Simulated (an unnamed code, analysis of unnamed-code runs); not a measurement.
## Charge state +2 of Al_i (6-fold void) in AlAs (F-43m)

Wanted: the geometry of Al_i (6-fold void) at charge +2 in AlAs (F-43m), and the states that it brings. We take a cell of 54 host atoms with 1 Al put in.

Method: plane-wave PAW DFT, PBE; relaxation and single points of a defect supercell at fixed charge in a uniform background, in the unnamed code.

### Step 1. Set-up

The cell holds 55 atoms: 28 Al and 27 As. Its edges and angles: a = 12.150 Å, b = 12.150 Å, c = 12.150 Å, α = 60.0°, β = 60.0°, γ = 60.0°. It derives from AlAs (space group F-43m). Nearest the centre at fractional (0.208, 0.208, 0.708): Al55 at 0.00 Å, As6 at 2.37 Å, Al23 at 2.37 Å, Al11 at 2.37 Å, As24 at 2.37 Å, As12 at 2.37 Å, Al29 at 2.37 Å, As22 at 3.72 Å. The cell carries charge +2.

Structure file:

```xyz
55
Lattice="0.0000 8.5915 8.5915 8.5915 0.0000 8.5915 8.5915 8.5915 0.0000" Properties=species:S:1:pos:R:3 pbc="T T T"
Al    0.0000    0.0000    0.0000
As    1.4319    1.4319    1.4319
Al    2.8638    2.8638    0.0000
As    4.2957    4.2957    1.4319
Al    5.7276    5.7276    0.0000
As    7.1596    7.1596    1.4319
Al    2.8638    0.0000    2.8638
As    4.2957    1.4319    4.2957
Al    5.7276    2.8638    2.8638
As    7.1596    4.2957    4.2957
Al    8.5915    5.7276    2.8638
As   10.0234    7.1596    4.2957
Al    5.7276    0.0000    5.7276
As    7.1596    1.4319    7.1596
Al    8.5915    2.8638    5.7276
As   10.0234    4.2957    7.1596
Al   11.4553    5.7276    5.7276
As   12.8872    7.1596    7.1596
Al    0.0000    2.8638    2.8638
As    1.4319    4.2957    4.2957
Al    2.8638    5.7276    2.8638
As    4.2957    7.1596    4.2957
Al    5.7276    8.5915    2.8638
As    7.1596   10.0234    4.2957
Al    2.8638    2.8638    5.7276
As    4.2957    4.2957    7.1596
Al    5.7276    5.7276    5.7276
As    7.1596    7.1596    7.1596
Al    8.5915    8.5915    5.7276
As   10.0234   10.0234    7.1596
Al    5.7276    2.8638    8.5915
As    7.1596    4.2957   10.0234
Al    8.5915    5.7276    8.5915
As   10.0234    7.1596   10.0234
Al   11.4553    8.5915    8.5915
As   12.8872   10.0234   10.0234
Al    0.0000    5.7276    5.7276
As    1.4319    7.1596    7.1596
Al    2.8638    8.5915    5.7276
As    4.2957   10.0234    7.1596
Al    5.7276   11.4553    5.7276
As    7.1596   12.8872    7.1596
Al    2.8638    5.7276    8.5915
As    4.2957    7.1596   10.0234
Al    5.7276    8.5915    8.5915
As    7.1596   10.0234   10.0234
Al    8.5915   11.4553    8.5915
As   10.0234   12.8872   10.0234
Al    5.7276    5.7276   11.4553
As    7.1596    7.1596   12.8872
Al    8.5915    8.5915   11.4553
As   10.0234   10.0234   12.8872
Al   11.4553   11.4553   11.4553
As   12.8872   12.8872   12.8872
Al    7.8755    7.8755    3.5798
```

The host's dielectric constants go in as inputs: 9.51 for the electrons alone, 11.54 with the ions, computed on the host (DFPT, PBEsol, on the r2SCAN cell), and a cell off the functional's own equilibrium shifts the ionic part.

The cell's shortest repeat is 12.2 Å.

Spin is on, and the cell's moment is fixed at 1 μB.

### Step 2. Relaxing the atoms, PBE

Random displacements of about 0.05 Å break the site symmetry at the start, so that the relaxation can reach a distorted minimum if there is one. Forces are taken at the zone centre alone. The cell holds 2 electrons fewer than the neutral one, with a uniform background that keeps it neutral on the whole. The electron count is odd, so at least one spin is unpaired; this run locks the moment at 1 μB.

Input file qp2_M1.relax_smeared/input.yaml:

```yaml
crystal:
  lattice:
    - [0.0, 2.86382453, 2.86382453]
    - [2.86382453, 0.0, 2.86382453]
    - [2.86382453, 2.86382453, 0.0]
  atoms:
    - { symbol: Al, position: [0.0, 0.0, 0.0] }
    - { symbol: As, position: [0.25, 0.25, 0.25] }
  supercell: [3, 3, 3]
  defects:
    - { interstitial: { symbol: Al, position: [0.208333, 0.208333, 0.708333] } }
total_charge: 2
basis:
  ecutwfc: 420
  xc_grid: 2
hamiltonian:
  xc: pbe
  pseudopotentials: { kind: paw, paw: { folder: soft_1 } }
kpoints:
  mp_grid: { grid: [1, 1, 1] }
magnetization:
  spin_polarized: true
  initial_magnetization: 1
  spin_locking: { lock_magnetization: hard }
scf:
  occupations: { method: fermi_dirac, width: 0.01 }
  max_iter: 100
output:
  forces: true
  charged_corrections: { epsilon: 9.51, static_epsilon: 11.54 }
relax:
  f_tol: 0.01
  max_steps: 80
  random_displacement: { amplitude: 0.05, seed: 253 }
checkpoint:
  write: "../qp2_M1.relax_smeared.run"
  compress: false
  write_wavefunctions: true
  write_every: 100000
```

On the command line:

```sh
$ dft run input.yaml --threads 4 --pin off --max-ram 11304MiB --backend cpu --events-out ev --progress --plain --runs-dir out
```

Numbers of over 12 decimals in the logs are rounded to 6 here.

The log of the run:

```text
[... repeated set-up lines and file paths are left out, and long positions are rounded to six places ...]
Engine: dft, aarch64-unknown-linux-gnu
Pseudopotentials: kind: paw
Pseudopotential: Al, paw, valence charge 3, recommended cutoff 420 eV (normal), soft_1/Al.paw
Pseudopotential: As, paw, valence charge 15, recommended cutoff 420 eV (normal), soft_1/As.paw
Functional definition: PBE
  parameter kappa = 0.804
  parameter beta = 0.066725
  exchange = pbe_x(kappa = kappa, mu = beta*pi^2/3)
  correlation = pbe_c(beta = beta)
Crystal: 55 atoms, lattice volume = 1268.332 Å³
Basis set: ecut = 420 eV, 24933 PW (Γ), exchange–correlation on 180×180×180 points (8 copies of the dense FFT grid, shifted against one another)
Bands: 299, of which v1, the nominal top of the filled ones, is band 244 counted from 1 (243 counted from 0)
Symmetry: 1 space group operations
k-points: 1
Non-local potential: Al, projectors of the file, l = 0: 2, l = 1: 2, l = 2: 1
Non-local potential: As, projectors of the file, l = 0: 2, l = 1: 2, l = 2: 3, l = 3: 1
PAW form: soft (Blöchl's): semilocal exchange-correlation on the pseudo side does not see the compensation charge
PAW one-centre angular grid: Al, 110 points (default); XC on 64 Gauss nodes
PAW one-centre angular grid: As, 590 points (default); XC on 64 Gauss nodes
Initial density: superposition of atomic densities (chi_scale 0.1, normalization cell)
Starting moments: Σ|m| = 1 μB on 55 of 55 sites
Initial wavefunctions: pseudopotential atomic-orbital guess
Functional: x = pbe(κ = 0.804, μ = 0.219515), c = pbe(β = 0.066725)
SCF iter   1: F=—  HF=-146200.971244 eV  |F-HF|=—  |Δ(HF+E_count)|=         —  Δρ=2.23e-2 (↑2.17e-2 ↓2.23e-2)  dr2=4.16e1  dr2_m=4.62e-2  M=1.000 μB ∫|m|=1.016 μB  β_m=0.30  ethr=3.10e-3  ⟨swp⟩=6.0  Hψ=2270  notcnv=0  defer=30
preconditioner: auto → Resta (q_TF=auto, 2.326 Å⁻¹)  ε∞=4.4  [insulator: Δε(μ)=0.611 eV  Ē_g=8.325 eV  σ=0.010 eV  W_gap=1.00  n_scr=282 (ndim 8)  ℏωp=15.4 eV  f_vac=0.000  D(μ)=0.00/eV (n_scr^D=0)  ε∞_Penn≈4.4]
spin=Collinear: Resta preconditioning applied to the charge; magnetization (m = ρ↑ − ρ↓) channel mixes plain (no charge-response kernel on spin).
SCF iter   2: F=—  HF=-146194.818992 eV  |F-HF|=—  |Δ(HF+E_count)|=    6.15e0  Δρ=1.63e-2 (↑1.59e-2 ↓1.63e-2)  dr2=2.07e1  dr2_m=2.46e-2  M=1.000 μB ∫|m|=1.026 μB  β_m=0.64  ethr=3.10e-3  ⟨swp⟩=2.0  Hψ=697  notcnv=0  defer=102
SCF iter   3: F=—  HF=-146189.370365 eV  |F-HF|=—  |Δ(HF+E_count)|=    5.45e0  Δρ=3.19e-3 (↑3.13e-3 ↓3.19e-3)  dr2=6.67e-1  dr2_m=4.28e-4  M=1.000 μB ∫|m|=1.100 μB  β_m=0.62  ethr=3.10e-3  ⟨swp⟩=3.0  Hψ=731  notcnv=0  defer=102
SCF iter   4: F=—  HF=-146189.305371 eV  |F-HF|=—  |Δ(HF+E_count)|=   6.50e-2  Δρ=1.45e-3 (↑1.44e-3 ↓1.45e-3)  dr2=1.28e-1  dr2_m=9.40e-5  M=1.000 μB ∫|m|=1.124 μB  β_m=0.77  ethr=1.37e-4  ⟨swp⟩=3.0  Hψ=1160  notcnv=0  defer=100
SCF iter   5: F=—  HF=-146189.392836 eV  |F-HF|=—  |Δ(HF+E_count)|=   8.75e-2  Δρ=3.38e-4 (↑3.38e-4 ↓3.38e-4)  dr2=9.41e-3  dr2_m=4.01e-6  M=1.000 μB ∫|m|=1.134 μB  β_m=0.89  ethr=2.63e-5  ⟨swp⟩=3.0  Hψ=724  notcnv=0  defer=100
SCF iter   6: F=—  HF=-146189.408164 eV  |F-HF|=—  |Δ(HF+E_count)|=   1.53e-2  Δρ=9.75e-5 (↑9.75e-5 ↓9.71e-5)  dr2=8.19e-4  dr2_m=2.05e-7  M=1.000 μB ∫|m|=1.135 μB  β_m=0.94  ethr=1.93e-6  ⟨swp⟩=3.0  Hψ=858  notcnv=0  defer=100
SCF iter   7: F=—  HF=-146189.409608 eV  |F-HF|=—  |Δ(HF+E_count)|=   1.44e-3  Δρ=3.20e-5 (↑3.20e-5 ↓3.01e-5)  dr2=1.09e-4  dr2_m=3.27e-7  M=1.000 μB ∫|m|=1.134 μB  β_m=0.87  ethr=1.68e-7  ⟨swp⟩=2.0  Hψ=1045  notcnv=0  defer=100
SCF iter   8: F=—  HF=-146189.409634 eV  |F-HF|=—  |Δ(HF+E_count)|=   2.60e-5  Δρ=9.39e-6 (↑9.27e-6 ↓9.39e-6)  dr2=6.37e-6  dr2_m=1.23e-8  M=1.000 μB ∫|m|=1.134 μB  β_m=0.81  ethr=2.23e-8  ⟨swp⟩=2.0  Hψ=985  notcnv=0  defer=100
SCF iter   9: F=-146189.409638 eV  HF=-146189.409637 eV  |F-HF|=6.35e-7  |Δ(HF+E_count)|=   2.95e-6  Δρ=3.20e-6 (↑3.13e-6 ↓3.20e-6)  dr2=1.10e-6  dr2_m=1.85e-9  M=1.000 μB ∫|m|=1.134 μB  ethr=5.13e-10  ⟨swp⟩=4.0  Hψ=2055  notcnv=0
SCF 1 converged in 9 iterations: F = -146189.409638 eV  dr2 = 1.10e-6
  greatest PAW one-centre occupation: 0.999 electrons in one spin orbital (limit 2), on the As atom at site 5 (counted from 0), in its partial waves of l = 2
relax step   1: F+E_penalty+E_count = -146189.40963768 eV  Δ(F+E_penalty+E_count) = +0.000e0 eV  max|allowed force component| = 3.427e0 eV/Å  Δτ_max = 0.0000 Å  (9 SCF iters, dr2 threshold 2.50e-6 eV, accepted)
[... the SCF cycles and remarks between the steps are left out from here to the last step ...]
relax step   2: F+E_penalty+E_count = -146191.29471577 eV  Δ(F+E_penalty+E_count) = -1.885e0 eV  max|allowed force component| = 6.855e-1 eV/Å  Δτ_max = 0.1958 Å  (7 SCF iters, dr2 threshold 1.00e-4 eV, accepted)
relax step   3: F+E_penalty+E_count = -146191.56427110 eV  Δ(F+E_penalty+E_count) = -2.696e-1 eV  max|allowed force component| = 5.970e-1 eV/Å  Δτ_max = 0.2000 Å  (6 SCF iters, dr2 threshold 2.94e-5 eV, accepted)
relax step   4: F+E_penalty+E_count = -146191.75084624 eV  Δ(F+E_penalty+E_count) = -1.866e-1 eV  max|allowed force component| = 3.979e-1 eV/Å  Δτ_max = 0.1961 Å  (6 SCF iters, dr2 threshold 2.23e-5 eV, accepted)
relax step   5: F+E_penalty+E_count = -146191.88417777 eV  Δ(F+E_penalty+E_count) = -1.333e-1 eV  max|allowed force component| = 2.466e-1 eV/Å  Δτ_max = 0.1952 Å  (5 SCF iters, dr2 threshold 7.04e-5 eV, accepted)
relax step   6: F+E_penalty+E_count = -146191.98175962 eV  Δ(F+E_penalty+E_count) = -9.758e-2 eV  max|allowed force component| = 1.263e-1 eV/Å  Δτ_max = 0.2000 Å  (6 SCF iters, dr2 threshold 2.33e-5 eV, accepted)
relax step   7: F+E_penalty+E_count = -146192.01815897 eV  Δ(F+E_penalty+E_count) = -3.640e-2 eV  max|allowed force component| = 3.904e-2 eV/Å  Δτ_max = 0.2000 Å  (7 SCF iters, dr2 threshold 4.19e-6 eV, accepted)
relax step   8: F+E_penalty+E_count = -146192.01940737 eV  Δ(F+E_penalty+E_count) = -1.248e-3 eV  max|allowed force component| = 1.014e-2 eV/Å  Δτ_max = 0.0235 Å  (7 SCF iters, dr2 threshold 1.46e-7 eV, accepted)
SCF iter   1: F=—  HF=-146192.019633 eV  |F-HF|=—  |Δ(HF+E_count)|=         —  Δρ=2.17e-4 (↑1.74e-4 ↓2.17e-4)  dr2=2.31e-3  dr2_m=4.02e-5  M=1.000 μB ∫|m|=1.114 μB  β_m=0.30  ethr=3.46e-6  ⟨swp⟩=6.0  Hψ=1409  notcnv=0  defer=92
SCF iter   2: F=—  HF=-146192.019433 eV  |F-HF|=—  |Δ(HF+E_count)|=   2.00e-4  Δρ=1.56e-4 (↑1.27e-4 ↓1.56e-4)  dr2=1.14e-3  dr2_m=2.11e-5  M=1.000 μB ∫|m|=1.114 μB  β_m=0.65  ethr=4.73e-7  ⟨swp⟩=1.0  Hψ=688  notcnv=0  defer=92
SCF iter   3: F=—  HF=-146192.019289 eV  |F-HF|=—  |Δ(HF+E_count)|=   1.44e-4  Δρ=2.32e-5 (↑2.07e-5 ↓2.32e-5)  dr2=2.22e-5  dr2_m=4.79e-7  M=1.000 μB ∫|m|=1.114 μB  β_m=0.79  ethr=2.33e-7  ⟨swp⟩=2.0  Hψ=948  notcnv=0  defer=92
SCF iter   4: F=—  HF=-146192.019601 eV  |F-HF|=—  |Δ(HF+E_count)|=   3.11e-4  Δρ=6.12e-6 (↑5.03e-6 ↓6.12e-6)  dr2=2.02e-6  dr2_m=4.31e-8  M=1.000 μB ∫|m|=1.114 μB  β_m=0.72  ethr=4.56e-9  ⟨swp⟩=2.0  Hψ=994  notcnv=0  defer=92
SCF iter   5: F=—  HF=-146192.019600 eV  |F-HF|=—  |Δ(HF+E_count)|=   6.51e-7  Δρ=2.42e-6 (↑2.02e-6 ↓2.42e-6)  dr2=3.01e-7  dr2_m=1.08e-8  M=1.000 μB ∫|m|=1.114 μB  β_m=0.76  ethr=4.16e-10  ⟨swp⟩=2.0  Hψ=993  notcnv=0  defer=92
iter 6 did not close the SCF: its close was put off for a magnetic moment that had not settled (scf_convergence_deferred on its scf_iter line)
SCF iter   6: F=-146192.019600 eV  HF=-146192.019600 eV  |F-HF|=4.89e-8  |Δ(HF+E_count)|=   1.95e-7  Δρ=1.07e-6 (↑1.07e-6 ↓1.03e-6)  dr2=5.79e-8  dr2_m=1.66e-9  M=1.000 μB ∫|m|=1.114 μB  β_m=0.88  ethr=2.05e-11  ⟨swp⟩=4.0  Hψ=2041  notcnv=0
SCF iter   7: F=-146192.019600 eV  HF=-146192.019600 eV  |F-HF|=1.37e-9  |Δ(HF+E_count)|=   6.39e-8  Δρ=2.20e-7 (↑2.20e-7 ↓2.19e-7)  dr2=5.34e-9  dr2_m=2.44e-11  M=1.000 μB ∫|m|=1.114 μB  ethr=1.19e-11  ⟨swp⟩=2.0  Hψ=1600  notcnv=0
SCF 9 converged in 7 iterations: F = -146192.019600 eV  dr2 = 5.34e-9
relax step   9: F+E_penalty+E_count = -146192.01960026 eV  Δ(F+E_penalty+E_count) = -1.929e-4 eV  max|allowed force component| = 6.427e-3 eV/Å  Δτ_max = 0.0149 Å  (7 SCF iters, accepted)
NSCF: frozen V_eff on 1 k-points
the band table was solved once a step of the walk had ended and its energy, with any forces and stress, was formed, with the checks that follow a solve (2355 applications of the Hamiltonian). They found nothing against the state; [...]
SCF converged after 7 iterations
Stability checked in part: among states of this total moment the steps that led to this state did not find it unstable. No probe was made; neither looks for a lower state of another moment (fixed_total_moment; see scf.lower_state_search)
Magnetization: 1.0000 μB (244.0000 up, 243.0000 down)
Absolute magnetization: 1.1178 μB (∫|ρ↑−ρ↓|, with the PAW one-centre terms)
Spin contamination: 0.0020 ħ² per cell (⟨S²⟩ above its minimum at these occupations)
Per-site moments (μB) at R_I (Å): [(0.00792937, 1.014783), (0.000469577, 1.014751), (0.00260505, 1.018003), [... 52 left out ...]
Free energy (F): -146192.019600 eV
Harris-Foulkes:  -146192.019600 eV  (|F-HF|=1.37e-9)
Internal energy: -146192.019517 eV  (E = F + TS)
E sigma→0 (E₀):  -146192.019559 eV
Entropy (-TS):   -0.000083 eV (-0.002 meV/atom)
Fermi energy:    6.057058 (↑ 6.797920, ↓ 6.054754) eV
--- Per-component energies (eV) ---
  E_band       = -7331.927446
  E_kinetic    = 3279.575166
  E_local      = -64980.438058  (includes V_loc(G=0)·N_el)
  E_nonlocal   = -10344.482828
  E_hartree    = 35321.774119
  E_xc         = -2941.364104
  E_vxc        = -2789.309020  (∫ρ·V_xc dr)
  E_paw        = -67512.397588  (= ΣΔE_a)
  E_vpaw       = -3140.820238  (= ΣTr[D̂ρ^β])
  E_aug_tail   = -0.000178  (compensation charges beyond the density's cutoff)
  E_ewald      = -39014.686046
  E_smearing   = -0.000083  (= −TS)
  E_closure    = -0.000000  (closes the sum)
  E_deformation_potential = 24.881797  (in the stress; not in F)
  Σ components = -146192.019600   (vs F -146192.019600, Δ=0.00e0)
--- Forces (eV/Å), atoms counted from 1 ---
  atom   1  Al     0.00263147     0.00267756    -0.00111332
  atom   2  As    -0.00065452    -0.00049275     0.00065204
  [... 3 atoms left out ...]
  atom   6  As     0.00036642     0.00079812     0.00325277
  [... 3 atoms left out ...]
  atom  10  As     0.00150780     0.00473161    -0.00186572
  atom  11  Al     0.00208572    -0.00279594    -0.00246696
  atom  12  As    -0.00364806     0.00165688     0.00002078
  [... 9 atoms left out ...]
  atom  22  As     0.00360078     0.00149244    -0.00227302
  atom  23  Al    -0.00353516     0.00161071    -0.00210991
  atom  24  As     0.00152663    -0.00572750    -0.00120480
  [... 4 atoms left out ...]
  atom  29  Al     0.00215241     0.00162001     0.00371872
  [... 25 atoms left out ...]
  atom  55  Al     0.00025203     0.00089994    -0.00029099
  max |Σ_I F_I| component: 3.14e-6 eV/Å
--- Charged-cell corrections in eV (Makov–Payne, q = +2.000 e, ε = 11.540) ---
  F (periodic)     = -146192.019600  (uncorrected; the corrections below are reported, never added to it)
  E_corr1          = +0.665893  (monopole, q²α_M/2εL)
  F Makov-Payne    = -146191.353707  (F + E_corr1; no measured alignment; for a localised charge, not one spread in a band: unchecked)
  no potential alignment in this run, which stands beside a crystal: run the host's input off dft write-host-input, and read the two finished runs by dft place-levels (neither reads a slab, a wire or a sheet, whose cell leaves a vacuum)
--- Band table (eV) ---
  k-point 0 ↑: bands = ["-28.6611", "-28.6598", "-28.6594", "-28.6585", [... 291 left out ...] "11.3479", "12.0072", "12.0077", "12.0149"]
  k-point 0 ↓: bands = ["-28.6563", "-28.6550", "-28.6548", "-28.6545", [... 291 left out ...] "11.4462", "12.0176", "12.0180", "12.0267"]
--- Relaxed structure (9 steps of the walk, 9 accepted, 0 SCFs on fresh bases) ---
  F+E_penalty+E_count = -146192.01960026 eV   max|allowed force component| = 6.427e-3 eV/Å
  atoms:
    - { symbol: Al, position: [-0.001337, -0.002032, 0.005637] }
    - { symbol: As, position: [0.081960, 0.081207, 0.087075] }
    [... 3 atoms left out ...]
    - { symbol: As, position: [0.085190, 0.084545, 0.749640] }
    [... 3 atoms left out ...]
    - { symbol: As, position: [0.082627, 0.413050, 0.422747] }
    - { symbol: Al, position: [-0.020595, 0.338505, 0.675033] }
    - { symbol: As, position: [0.085235, 0.412087, 0.749633] }
    [... 9 atoms left out ...]
    - { symbol: As, position: [0.413736, 0.081970, 0.422750] }
    - { symbol: Al, position: [0.339192, -0.021198, 0.675049] }
    - { symbol: As, position: [0.412884, 0.084491, 0.749689] }
    [... 4 atoms left out ...]
    - { symbol: Al, position: [0.339246, 0.338453, 0.675158] }
    [... 25 atoms left out ...]
    - { symbol: Al, position: [0.247173, 0.246583, 0.591359] }
```

Elapsed: 3.5 min, on 4 threads of Arm Neoverse V2, shared host; peak memory 2.5 GiB.

Relaxation path:

| step | energy less that of the first step (eV) | largest force component (eV/Å) |
| --- | --- | --- |
| 1 | 0.0000 | 3.4267 |
| 2 | -1.8851 | 0.6855 |
| 3 | -2.1546 | 0.5970 |
| 4 | -2.3412 | 0.3979 |
| 5 | -2.4745 | 0.2466 |
| 6 | -2.5721 | 0.1263 |
| 7 | -2.6085 | 0.0390 |
| 8 | -2.6098 | 0.0101 |
| 9 | -2.6100 | 0.0064 |

The atoms that moved most (Å, from the sites as typed, ahead of the random displacement, the mean shift of all atoms taken out):

| atom | dx | dy | dz | length |
| --- | --- | --- | --- | --- |
| Al55 | -0.673 | -0.674 | 0.675 | 1.168 |
| Al29 | 0.120 | 0.121 | 0.108 | 0.201 |
| Al11 | 0.119 | -0.108 | -0.120 | 0.201 |
| Al23 | -0.107 | 0.119 | -0.119 | 0.200 |
| As30 | 0.084 | 0.084 | 0.050 | 0.129 |
| As48 | 0.083 | -0.050 | -0.083 | 0.128 |
| As36 | -0.049 | 0.083 | -0.083 | 0.127 |
| Al27 | -0.064 | -0.065 | 0.064 | 0.111 |

The largest force component ends at 0.0064 eV/Å, within the tolerance of 0.01 eV/Å. The energy fell by 2.61 eV, counted from the randomly displaced start.

Neighbours of Al55 at the end:

| atom | distance (Å) |
| --- | --- |
| Al29 | 2.657 |
| Al11 | 2.657 |
| Al23 | 2.657 |
| Al27 | 2.664 |
| As12 | 2.782 |
| As6 | 2.784 |
| As24 | 2.784 |
| As28 | 2.860 |
| As10 | 2.862 |
| As22 | 2.863 |

(Part 1 of 2 ends here.)

[Logs are printed without paths, hosts, clocks, repeated set-up lines and the standing remarks that a program may print on its own settings, such as how far it seeks lower states.]

[Hosts, paths, dates, database ids (printed as entryN), source tags and the programs' standing remarks are cut or masked in the printed files.]

[A defect's name tells the site on which it was built; relaxed atoms can leave that site.]

[For some hosts the program warned that the k-mesh of the response run may be too coarse for force constants and the static dielectric constant; such warnings are not shown here.]
